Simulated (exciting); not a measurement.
# Electron–core-hole interaction in the S K spectrum of HfS2, part 3 of 3

How far do the exchange and direct terms reshape the S K edge of HfS2?

exciting sodium; X-ray absorption, core-level Bethe-Salpeter equation, exchange and statically screened direct term, Tamm-Dancoff, all-electron LAPW+lo LDA.

So far. Step 6 (Exchange alone): Maxima (height): 4.5 eV (0.59), 6.4 eV (0.71), 8.8 eV (0.76), 10.5 eV (0.79) and 16.9 eV (0.49); 4 lower ones aren't listed. The spectrum is that of the independent-particle run within 1 %. Step 7 (Direct term alone): Maxima (height): 1.2 eV (0.74), 3.2 eV (1.00), 5.7 eV (0.77), 8.1 eV (0.76) and 13.6 eV (0.38); 2 lower ones aren't listed. The spectrum is that of the singlet run within 1 %.

### Step 8. Coarser mesh

Changed against the first singlet run: k mesh from 5×5×2 to 3×3×1.

Contents of input.xml:

```
<input>
  <title>HfS2</title>
  <structure speciespath="." autormt="false" epslat="1.0e-5">
    <crystal>
      <basevect>6.8779684845 0.0000000000 0.0000000000</basevect>
      <basevect>-3.4389842423 5.9564954340 0.0000000000</basevect>
      <basevect>0.0000000000 0.0000000000 11.4433545968</basevect>
    </crystal>
    <species speciesfile="Hf.xml" rmt="2.300">
      <atom coord="0.0000000000 0.0000000000 0.0000000000"/>
    </species>
    <species speciesfile="S.xml" rmt="2.300">
      <atom coord="0.3333333333 0.6666666667 0.2360479500"/>
      <atom coord="0.6666666667 0.3333333333 0.7639520500"/>
    </species>
  </structure>
  <groundstate do="skip" xctype="LDA_PW" ngridk="5 5 2" rgkmax="7" gmaxvr="14" nempty="8" swidth="0.001" maxscl="100" epsengy="1e-5"/>
  <xs xstype="BSE" ngridk="3 3 1" ngridq="3 3 1" vkloff="0.097 0.273 0.493" rgkmax="7" nempty="34" gqmax="3" lmaxapwwf="5" lmaxemat="2" broad="0.01654" tevout="true">
    <energywindow intv="87.408 89.025" points="439"/>
    <screening screentype="full" nempty="56"/>
    <BSE xas="true" xasspecies="2" xasatom="1" xasedge="K" bsetype="singlet" nstlxas="1 30"/>
    <qpointset>
      <qpoint>0 0 0</qpoint>
    </qpointset>
    <plan>
      <doonly task="xsgeneigvec"/>
      <doonly task="writepmatxs"/>
      <doonly task="scrgeneigvec"/>
      <doonly task="scrwritepmat"/>
      <doonly task="screen"/>
      <doonly task="scrcoulint"/>
      <doonly task="exccoulint"/>
    </plan>
  </xs>
</input>
```

Contents of input.xml for the last start (plan only):

```
  <plan>
    <doonly task="bse"/>
  </plan>
```

Run with:

```
$ OMP_NUM_THREADS=1 mpirun -n 2 exciting
$ OMP_NUM_THREADS=2 exciting
```

Numbers of over 12 decimals in the logs are rounded to 6 here.

Output:

```text
| EXCITING SODIUM started for task xsgeneigvec ( 301)                          =
One-shot GS runs for BSE calculations
One-shot GS runs for k+qmt/2 grids
Info(xsgeneigvec): Generating eigenvectors for Q-point      1
Info(xsgeneigvec): Generation of eigenvectors finished
| EXCITING SODIUM started for task writepmatxs ( 320)                          =
Info(writepmatxs): Momentum matrix elements finished
| EXCITING SODIUM started for task scrgeneigvec ( 401)                         =
One-shot GS runs for BSE calculations
One-shot GS runs for k+qmt/2 grids
[...]
Info(setup_bse_block): Setting up RR part of hamiltonian
Info(setup_bse_block): Singlet spin state
Info(bse): Diagonalizing RR Hamiltonian (TDA)
Info(bse): Invoking Lapack routine ZHEEVR
       540 eigen solutions found in the interval:
         i1=       1 i2=     540
Info(bse): Writing excition energies and oscillator strengths to text file.
Info(makespectrum_dist): Making spectrum using formula for coupling with time reversed AR basis.
Info(makespectrum_dist): Using formalism for vanishing momentum transfer.
Info(writederived): Writing quantities derived from the macroscopic dielectric function.
Info(bselauncher): Spectrum finished for iqmt=  1
Info(bselauncher): All done for BSE type singlet
```

Elapsed: 6.6 min, on 2 MPI ranks of Intel Xeon at 2.50GHz (Skylake/Cascade Lake), shared host.

These settings are cheaper. The spectrum differs from the singlet run by 11 % r.m.s. The first bright state moves from -0.49 to -0.64 eV. A coarse mesh samples few band energies, and it inflates the long-range part of the attraction.

```csv
E (eV),first run,this run
-4.0,0.03,0.03
-3.0,0.04,0.04
-2.0,0.08,0.08
-1.0,0.24,0.25
0.0,0.65,0.63
1.0,0.73,0.72
2.0,0.61,0.65
3.0,0.90,0.90
4.0,0.72,0.69
5.0,0.67,0.76
6.0,0.72,0.61
7.0,0.59,0.61
8.0,0.76,0.77
9.0,0.63,0.64
10.0,0.55,0.52
11.0,0.34,0.46
12.0,0.28,0.29
13.0,0.31,0.29
14.0,0.36,0.23
15.0,0.36,0.44
16.0,0.37,0.33
17.0,0.31,0.35
18.0,0.32,0.40
19.0,0.31,0.34
20.0,0.30,0.33
21.0,0.26,0.24
```

### Step 9. From independent particles to the full kernel

```csv
level,curve passes 0.15 (eV),highest maximum (eV),its height
IP,-0.1,10.5,0.79
RPA,-0.1,10.5,0.79
direct only,-1.3,3.2,1.00
singlet,-1.3,3.2,1.00
```

```csv
E (eV),IP,RPA,direct only,singlet
-4.0,0.01,0.01,0.03,0.03
-3.0,0.02,0.02,0.04,0.04
-2.0,0.03,0.03,0.08,0.08
-1.0,0.05,0.05,0.24,0.24
0.0,0.18,0.17,0.65,0.65
1.0,0.35,0.35,0.73,0.73
2.0,0.45,0.45,0.61,0.61
3.0,0.34,0.34,0.90,0.90
4.0,0.47,0.47,0.72,0.72
5.0,0.54,0.54,0.67,0.67
6.0,0.62,0.62,0.72,0.72
7.0,0.64,0.64,0.59,0.59
8.0,0.60,0.60,0.76,0.76
9.0,0.76,0.76,0.63,0.63
10.0,0.74,0.74,0.55,0.55
11.0,0.69,0.69,0.34,0.34
12.0,0.41,0.41,0.28,0.28
13.0,0.35,0.35,0.31,0.31
14.0,0.43,0.43,0.36,0.36
15.0,0.41,0.41,0.36,0.36
16.0,0.45,0.45,0.37,0.37
17.0,0.48,0.48,0.31,0.31
18.0,0.43,0.43,0.31,0.32
19.0,0.46,0.46,0.31,0.31
20.0,0.42,0.42,0.30,0.30
21.0,0.45,0.45,0.26,0.26
```

### Step 10. Outcome

* absorber and edge: S K, atom 2
* surroundings: nearest neighbours 3 Hf at 2.54 Å (site symmetry 3m)
* first bright state: -0.49 eV from the Kohn–Sham onset, on this mesh
* highest maximum: 3.2 eV
* cost of the BSE run: 45 min on 2 MPI ranks of Intel Xeon at 2.50GHz (Skylake/Cascade Lake), shared host; the last task ran on as many threads

What this shows: Is a core exciton bound? Undecided on this mesh: the first bright state (over 5 % of the brightest) lies at -0.49 eV from the Kohn–Sham onset. Exchange alone changes the independent-particle spectrum by 0.1 % r.m.s. Leaving exchange out of the full kernel changes the spectrum by 0.1 % r.m.s. With 50 k points the binding energies are rough, and fine structure above the first lines is partly noise of the mesh. Exchange and the short-range direct term aren't converged in the kernel cutoff. The zero comes from the unshifted 5×5×2 ground-state mesh; it is exact only where the band minimum lies on that mesh. The Kohn–Sham onset, 2391 eV, is no photon energy (tabulated edge of the element: 2472 eV): the scale needs a rigid shift. Bands and screening come from semilocal DFT, whose small gap overscreens. Vibrations and energy-dependent lifetimes are left out. The structure is a Materials Project entry, computed there, and may be a hypothetical form.

[Banner, clock and machine lines of the logs are left out without a mark of their own.]

[Logs are printed without paths, hosts, clocks, repeated set-up lines and the standing remarks that a program may print on its own settings, such as how far it seeks lower states.]

[Hosts, paths, dates, database ids (printed as entryN), source tags and the programs' standing remarks are cut or masked in the printed files.]
